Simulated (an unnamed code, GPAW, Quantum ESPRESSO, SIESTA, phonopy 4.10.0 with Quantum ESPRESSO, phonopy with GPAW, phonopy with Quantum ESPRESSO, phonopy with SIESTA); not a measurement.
# CaO (Lime): bases and programs for finite displacements

How far do programs and bases agree on the phonons of CaO (Lime)?

Program: Quantum ESPRESSO 7.5. Level of theory: DFT PBE, scalar-relativistic, plane waves, JTH PAW pseudopotentials (first level). Results are calculated unless marked as measured.

This is a report of a sequence of runs, with most program output left out.

## 1. The starting structure

Symmetry: Fm-3m, No. 225, cubic system. The conventional cell has a = 4.813 Å, b = 4.813 Å, c = 4.813 Å, α = 90.00°, β = 90.00°, γ = 90.00°. Nearest to Ca lie 6 O at 2.41 Å. Nearest to O lie 6 Ca at 2.41 Å. Farther neighbours and most contacts between anions are not listed.

## 2. A first look

A cheap run with smearing and empty bands tells whether the crystal has a gap, which sets the smearing width and the k meshes later on.

This step: DFT PBE, scalar-relativistic, plane waves, PAW; PAW set soft_1 (unnamed code).

input.yaml reads:

```yaml
crystal:
  lattice:
    - [-2.4065, 0.0, 2.4065]
    - [0.0, 2.4065, 2.4065]
    - [-2.4065, 2.4065, 0.0]
  atoms:
    - { symbol: Ca, position: [0.0, 0.0, 0.0] }
    - { symbol: O, position: [0.5, 0.5, 0.5] }
kpoints:
  mp_grid: { grid: [6, 6, 6] }
hamiltonian:
  xc: pbe
  pseudopotentials: { kind: paw, paw: { folder: soft_1 } }
scf:
  occupations: { method: gaussian, width: 0.1 }
output:
  forces: true
  stress: true
  eigenvalues: true
```

The run is started by

```
$ dft run input.yaml --threads 4 --pin off --max-ram 9216MiB --backend cpu --events-out ev --progress --plain --runs-dir out
```

Wall time 0.27 s (4 threads of Arm Neoverse V1, shared host); peak memory 0.25 GiB; 0.69 s of CPU time.

Numbers from this step:

```
pressure          : 1.191 GPa
gap on the k-mesh : 3.655 eV
volume per atom   : 13.94 Å³
```

A gap of 3.7 eV opens on this mesh, so the crystal is taken as an insulator; the start stands at 1.2 GPa.

## 3. Relaxing the cell, Quantum ESPRESSO PBE

A level has its own equilibrium cell, which is sought here; levels that aren't relaxed below take the first one's cell. Plane waves with JTH PAW potentials: the basis doesn't move with the atoms and converges with the cutoff.

This step: DFT PBE, scalar-relativistic, plane waves, JTH PAW pseudopotentials (Quantum ESPRESSO 7.5).

relax.py reads:

```python
import os
import numpy as np
from ase.io import read, write
from ase.calculators.espresso import Espresso, EspressoProfile
from ase.constraints import FixSymmetry
from ase.optimize import BFGS
from ase.filters import FrechetCellFilter

def calculator(label):
    return Espresso(profile=EspressoProfile(command='mpirun -n 4 pw.x -nk 4', pseudo_dir=os.path.abspath('pseudo')), directory=label,
                    pseudopotentials={'Ca': 'Ca.upf', 'O': 'O.upf'}, kpts=(8, 8, 8),
                    input_data=dict(ecutwfc=68.0, ecutrho=340.0, occupations='smearing', smearing='gaussian', degauss=0.002, conv_thr=1e-10,
                                    mixing_beta=0.7, electron_maxstep=200, tprnfor=True, tstress=True))

atoms = read('POSCAR')
atoms.set_constraint(FixSymmetry(atoms, symprec=1e-3))
atoms.calc = calculator('relax')
opt = BFGS(FrechetCellFilter(atoms), trajectory='relax.traj')
if not opt.run(fmax=0.002, steps=80):
    raise RuntimeError('relaxation not converged')
print('cell', atoms.cell.cellpar().round(4), 'volume per atom', round(atoms.get_volume() / len(atoms), 4))
```

POSCAR reads:

```
Ca O 
 1.0000000000000000
    -2.4064999999999999    0.0000000000000000    2.4064999999999999
     0.0000000000000000    2.4064999999999999    2.4064999999999999
    -2.4064999999999999    2.4064999999999999    0.0000000000000000
 Ca  O  
   1   1
Direct
 -0.0000000000000000  0.0000000000000000 -0.0000000000000000
  0.5000000000000000  0.5000000000000000  0.5000000000000000
```

The run is started by

```
$ python relax.py
```

Step by step:

```csv
step,energy less that of the first step (eV),volume (Å³)
1,0.0000,27.87
2,-0.0003,27.93
3,-0.0011,28.14
```

```csv
"conventional cell, symmetrised",before,after,change
a (Å),4.813,4.828,+0.3 %
b (Å),4.813,4.828,+0.3 %
c (Å),4.813,4.828,+0.3 %
volume (Å³/atom),13.94,14.07,+1.0 %
```

The relaxed structure:

```xyz
2
Lattice="-2.4141 0.0000 2.4141 0.0000 2.4141 2.4141 -2.4141 2.4141 0.0000" Properties=species:S:1:pos:R:3 pbc="T T T"
Ca    0.0000    0.0000    0.0000
O    -2.4141    2.4141    2.4141
```

Numbers from this step:

```
volume per atom : 14.07 Å³
```

The cutoff is raised for this step, since the stress converges more slowly than the forces and a low one would shrink the cell.

## 4. Forces on displaced supercells, Quantum ESPRESSO PBE (own cell)

Moving one atom of a 2×2×2 supercell by 0.02 Å and reading all forces gives a row of force constants; symmetry keeps the number of cells small.

forces.py reads:

```python
import os
import numpy as np
from ase.io import read, write
from ase.calculators.espresso import Espresso, EspressoProfile
from glob import glob

def calculator(label):
    return Espresso(profile=EspressoProfile(command='mpirun -n 4 pw.x -nk 4', pseudo_dir=os.path.abspath('pseudo')), directory=label,
                    pseudopotentials={'Ca': 'Ca.upf', 'O': 'O.upf'}, kpts=(4, 4, 4),
                    input_data=dict(ecutwfc=50.0, ecutrho=250.0, occupations='smearing', smearing='gaussian', degauss=0.002, conv_thr=1e-10,
                                    mixing_beta=0.7, electron_maxstep=200, tprnfor=True, tstress=False))

forces = []
for name in sorted(glob('POSCAR-*')):
    atoms = read(name, format='vasp')
    atoms.calc = calculator(name.replace('POSCAR', 'disp'))
    forces.append(atoms.get_forces())
    print(name, 'energy', round(atoms.get_potential_energy(), 6), 'eV  largest force', round(float(abs(forces[-1]).max()), 5), 'eV/A', flush=True)
np.save('forces.npy', np.array(forces))
```

POSCAR reads:

```
Ca O 
 1.0000000000000000
    -2.4141246999999986    0.0000000000000000    2.4141246999999981
     0.0000000000000000    2.4141246999999972    2.4141246999999977
    -2.4141246999999986    2.4141246999999981    0.0000000000000000
 Ca  O  
   1   1
Direct
 -0.0000000000000000  0.0000000000000000  0.0000000000000000
  0.4999999999999999  0.5000000000000000  0.5000000000000001
```

displace.py reads:

```python
import phonopy
from phonopy.interface.calculator import read_crystal_structure, write_supercells_with_displacements

cell, info = read_crystal_structure('POSCAR', interface_mode='vasp')
ph = phonopy.Phonopy(cell, supercell_matrix=[2, 2, 2], primitive_matrix='P')
ph.generate_displacements(distance=0.02)
write_supercells_with_displacements('vasp', ph.supercell, ph.supercells_with_displacements)
ph.save('phonopy_disp.yaml')
print(len(ph.supercells_with_displacements), 'displaced supercells of', len(ph.supercell), 'atoms')
```

The run is started by

```
$ python displace.py
$ python forces.py
```

The largest force components lie between 0.088 and 0.12 eV/Å. The forces are taken at 50 Ry, well under the cutoff of the relaxation, so they carry a larger basis error.

## 5. Force constants by phonopy, Quantum ESPRESSO PBE (own cell)

Forces over shifts give the constants, symmetry fills in the rest, and the drift of the forces is removed so that the acoustic modes vanish at Γ. Only wavevectors that fit the supercell are exact.

phonons.py reads:

```python
import numpy as np
import phonopy

ph = phonopy.load('phonopy_disp.yaml', produce_fc=False, is_nac=False)
f = np.load('forces.npy')
ph.forces = f - f.mean(axis=1, keepdims=True)
ph.produce_force_constants()
ph.symmetrize_force_constants()
ph.run_mesh([2, 2, 2], is_gamma_center=True)
for q, w, x in zip(ph.mesh.qpoints, ph.mesh.weights, ph.mesh.frequencies):
    print('q', np.round(q, 4), 'weight', w, 'THz', np.round(x, 3))
ph.run_mesh([15, 15, 15], is_gamma_center=True)
ph.run_thermal_properties(temperatures=[100, 300], cutoff_frequency=0.05)
for t, F, S, C in zip(*ph.thermal_properties.thermal_properties):
    print(f'T {t:.0f} K  F {F:.3f} kJ/mol  S {S:.3f} J/K/mol  Cv {C:.3f} J/K/mol')
```

The run is started by

```
$ python phonons.py
```

Numbers from this step:

```
share of modes beyond 3i cm⁻¹ on the dense interpolated mesh       : 0
mean frequency                                                     : 272.6 cm⁻¹
Debye temperature (second moment)                                  : 527 K
logarithmic mean frequency                                         : 259 cm⁻¹
lowest frequency on the path                                       : 0 cm⁻¹
highest optical zone-centre mode (no LO-TO term)                   : 256.0 cm⁻¹
lowest optical zone-centre mode                                    : 256.0 cm⁻¹
lowest mode on the q mesh (acoustic ones at the zone centre apart) : 168.4 cm⁻¹
zero-point energy per atom                                         : 50.69 meV
heat capacity at 300 K                                             : 21.50 J/(mol atoms K)
vibrational entropy at 300 K                                       : 21.36 J/(mol atoms K)
```

No LO-TO term; unit eigenvectors of the mass-weighted matrix. Modes at Γ, with each element's share of the kinetic energy:

| mode | frequency (cm⁻¹) | symmetry | Ca % | O % |
| --- | --- | --- | --- | --- |
| 1 | 0.0 | T1u | 71 | 29 |
| 2 | 0.0 | T1u | 71 | 29 |
| 3 | 0.0 | T1u | 71 | 29 |
| 4 | 256.0 | T1u | 29 | 71 |
| 5 | 256.0 | T1u | 29 | 71 |
| 6 | 256.0 | T1u | 29 | 71 |

Displacements in mode 4 (256.0 cm⁻¹), the largest set to 1:
```
Ca1  0.00 -0.40 -0.37
O2   0.00  1.00  0.92
```

Frequencies (cm⁻¹) at each irreducible wavevector; negative means imaginary. Frequencies by wavevector:

```
q (fractions)  star  mode 1  mode 2  mode 3  mode 4  mode 5  mode 6
        0 0 0     1       0       0       0     256     256     256
     -0.5 0 0     4   168.4   168.4   292.1   292.1   362.7   459.9
  -0.5 -0.5 0     3   197.7   197.7   278.7     284     284   382.8
```

Phonopy, no LO-TO term. The phonon branches at the labelled points (cm⁻¹):

```
    point  branch 1  branch 2  branch 3  branch 4  branch 5  branch 6
        Γ         0         0         0       256       256       256
  halfway       164       164       215       291       291       343
        X       198       198       279       284       284       383
  halfway       196       220       279       282       303       380
        U       188       264       276       278       346       371
jump to K       188       264       276       278       346       371
  halfway       109       197       268       268       313       377
        Γ         0         0         0       256       256       256
  halfway       118       118       259       275       275       370
        L       168       168       292       292       363       460
  halfway       179       221       286       319       329       416
        W       219       263       263       302       350       350
  halfway       209       225       278       293       307       376
        X       198       198       279       284       284       383
```

The phonon density of states has structure finer than the step of the table below, so its rows give means over 20 cm⁻¹, whole bins alone (the curve runs from -10 to 483 cm⁻¹). Peaks (cm⁻¹: height): Ca 194.5: 0.0238, 278.2: 0.0207; O 287.5: 0.0593, 380.5: 0.0213.

Phonopy on the run's constants, 21x21x21 mesh, Gaussian sigma 3.5 cm-1. Table of phonon density of states by wavenumber; means over each step; values in 1/cm⁻¹/cell:

| wavenumber (cm⁻¹) | Ca | O |
| --- | --- | --- |
| 0 | 1.1e-5 | 4.7e-6 |
| 20 | 8.6e-5 | 3.2e-5 |
| 40 | 2.6e-4 | 9.3e-5 |
| 60 | 6.9e-4 | 2.3e-4 |
| 80 | 0.00136 | 3.9e-4 |
| 100 | 0.00248 | 5.9e-4 |
| 120 | 0.00420 | 7.8e-4 |
| 140 | 0.00711 | 9.5e-4 |
| 160 | 0.0141 | 0.00107 |
| 180 | 0.0220 | 0.00105 |
| 200 | 0.0195 | 0.00106 |
| 220 | 0.0117 | 5.1e-4 |
| 240 | 0.0105 | 3.8e-4 |
| 260 | 0.00958 | 0.00487 |
| 280 | 0.0172 | 0.0399 |
| 300 | 0.0133 | 0.0270 |
| 320 | 0.00724 | 0.0148 |
| 340 | 0.00512 | 0.0112 |
| 360 | 0.00183 | 0.00665 |
| 380 | 0.00122 | 0.0172 |
| 400 | 4.1e-4 | 0.0109 |
| 420 | 1.2e-4 | 0.00610 |
| 440 | 3.4e-5 | 0.00359 |
| 460 | 1.7e-6 | 8.2e-4 |

Harmonic thermodynamic functions per atom, summed by phonopy over a mesh off the zone centre; melting is ignored. Thermodynamic functions:

| T (K) | F_vib (meV/atom) | S (J/mol-atom/K) | C_V (J/mol-atom/K) |
| --- | --- | --- | --- |
| 0 | 50.69 | 0 | 0 |
| 50 | 50.63 | 0.536 | 1.756 |
| 100 | 49.62 | 3.792 | 8.746 |
| 200 | 40.78 | 13.27 | 18.13 |
| 300 | 22.67 | 21.36 | 21.5 |
| 400 | -2.91 | 27.77 | 22.91 |
| 500 | -34.47 | 32.96 | 23.61 |
| 600 | -70.95 | 37.31 | 24.01 |
| 700 | -111.6 | 41.03 | 24.25 |
| 800 | -155.8 | 44.28 | 24.41 |
| 900 | -203.2 | 47.16 | 24.52 |
| 1000 | -253.5 | 49.75 | 24.6 |

The lowest mode on the 2×2×2 mesh, acoustic ones at Γ apart, lies at 168 cm⁻¹.

## 6. Relaxing the cell, SIESTA PBE DZP

A level has its own equilibrium cell, which is sought here; levels that aren't relaxed below take the first one's cell. Strictly confined atomic orbitals (DZP) keep the basis small; forces then carry an error of the basis and a ripple from the real-space grid.

This step: DFT PBE, numerical atomic orbitals (DZP), PseudoDojo norm-conserving pseudopotentials converted to PSML (SIESTA 5.4.2).

relax.py reads:

```python
import os
import numpy as np
from ase.io import read, write
from ase.units import Rydberg
from ase.calculators.siesta import Siesta
from ase.calculators.siesta.parameters import Species
from ase.constraints import FixSymmetry
from ase.optimize import BFGS
from ase.filters import FrechetCellFilter

def calculator(label):
    return Siesta(label='siesta', directory=label, command='mpirun -n 4 siesta < PREFIX.fdf > PREFIX.out', xc='PBE', basis_set='DZP',
                  energy_shift=0.005 * Rydberg, mesh_cutoff=800 * Rydberg, spin='non-polarized', pseudo_path=os.path.abspath('pseudo'), symlink_pseudos=True,
                  species=[Species(symbol=e, basis_set='DZP', pseudopotential=e + '.psml') for e in ['Ca', 'O']],
                  fdf_arguments={'kgrid.MonkhorstPack': ['8 0 0 0.0', '0 8 0 0.0', '0 0 8 0.0'], 'SCF.DM.Tolerance': 1e-6, 'MaxSCFIterations': 200, 'SCF.MustConverge': True,
                                 'ElectronicTemperature': '0.01 eV', 'SCF.Mixer.Weight': 0.2, 'SCF.Mixer.History': 8, 'Diag.ParallelOverK': True,
                                 'Grid.CellSampling': ['0.5 0.5 0.0', '0.5 0.0 0.5', '0.0 0.5 0.5']})

atoms = read('POSCAR')
atoms.set_constraint(FixSymmetry(atoms, symprec=1e-3))
atoms.calc = calculator('relax')
opt = BFGS(FrechetCellFilter(atoms), trajectory='relax.traj')
if not opt.run(fmax=0.002, steps=80):
    raise RuntimeError('relaxation not converged')
print('cell', atoms.cell.cellpar().round(4), 'volume per atom', round(atoms.get_volume() / len(atoms), 4))
```

POSCAR is that of step 4.

The run is started by

```
$ python relax.py
```

The steps of the relaxation:

| step | energy less that of the first step (eV) | volume (Å³) |
| --- | --- | --- |
| 1 | 0.0000 | 28.14 |
| 2 | -0.0197 | 28.58 |
| 3 | -0.0540 | 30.24 |
| 4 | -0.0545 | 30.44 |
| 5 | -0.0545 | 30.46 |

```
conventional cell, symmetrised  before  after  change
                         a (Å)   4.828  4.957  +2.7 %
                         b (Å)   4.828  4.957  +2.7 %
                         c (Å)   4.828  4.957  +2.7 %
              volume (Å³/atom)   14.07  15.23  +8.2 %
```

Final coordinates:

```
Ca O
1.0
    -2.47862    0.00000    2.47862
     0.00000    2.47862    2.47862
    -2.47862    2.47862    0.00000
Ca O
1 1
Direct
  0.00000 0.00000 0.00000
  0.50000 0.50000 0.50000
```

Numbers from this step:

```yaml
volume_per_atom: 15.23 Å³
```

Its volume is 8.2 % above that of the first level, more than one functional should allow: the basis or the potentials of one of the two are at fault.

## 7. Displaced cells, SIESTA PBE DZP (own cell)

forces.py reads:

```python
import os
import numpy as np
from ase.io import read, write
from ase.units import Rydberg
from ase.calculators.siesta import Siesta
from ase.calculators.siesta.parameters import Species
from glob import glob

def calculator(label):
    return Siesta(label='siesta', directory=label, command='mpirun -n 4 siesta < PREFIX.fdf > PREFIX.out', xc='PBE', basis_set='DZP',
                  energy_shift=0.005 * Rydberg, mesh_cutoff=800 * Rydberg, spin='non-polarized', pseudo_path=os.path.abspath('pseudo'), symlink_pseudos=True,
                  species=[Species(symbol=e, basis_set='DZP', pseudopotential=e + '.psml') for e in ['Ca', 'O']],
                  fdf_arguments={'kgrid.MonkhorstPack': ['4 0 0 0.0', '0 4 0 0.0', '0 0 4 0.0'], 'SCF.DM.Tolerance': 1e-6, 'MaxSCFIterations': 200, 'SCF.MustConverge': True,
                                 'ElectronicTemperature': '0.01 eV', 'SCF.Mixer.Weight': 0.2, 'SCF.Mixer.History': 8, 'Diag.ParallelOverK': True,
                                 'Grid.CellSampling': ['0.5 0.5 0.0', '0.5 0.0 0.5', '0.0 0.5 0.5']})

forces = []
for name in sorted(glob('POSCAR-*')):
    atoms = read(name, format='vasp')
    atoms.calc = calculator(name.replace('POSCAR', 'disp'))
    forces.append(atoms.get_forces())
    print(name, 'energy', round(atoms.get_potential_energy(), 6), 'eV  largest force', round(float(abs(forces[-1]).max()), 5), 'eV/A', flush=True)
np.save('forces.npy', np.array(forces))
```

POSCAR reads:

```
Ca O 
 1.0000000000000000
    -2.4786177999999985    0.0000000000000000    2.4786177999999985
     0.0000000000000000    2.4786177999999985    2.4786177999999985
    -2.4786177999999985    2.4786177999999981    0.0000000000000000
 Ca  O  
   1   1
Direct
 -0.0000000000000000  0.0000000000000000 -0.0000000000000000
  0.5000000000000000  0.5000000000000001  0.5000000000000000
```

displace.py is that of step 4.

The run is started by

```
$ python displace.py
$ python forces.py
```

Worked out from the results:

```yaml
net_force_left_over_by_displaced_cell: 5.00e-5, 1.00e-4 eV/Å
```

The largest force components lie between 0.11 and 0.14 eV/Å.

(Part 1 of 3 ends here.)

[Host names and launcher messages were left out of these logs when they were recorded.]

[Logs are printed without paths, hosts, clocks, repeated set-up lines and the standing remarks that a program may print on its own settings, such as how far it seeks lower states.]

[Hosts, paths, dates, database ids (printed as entryN), source tags and the programs' standing remarks are cut or masked in the printed files.]
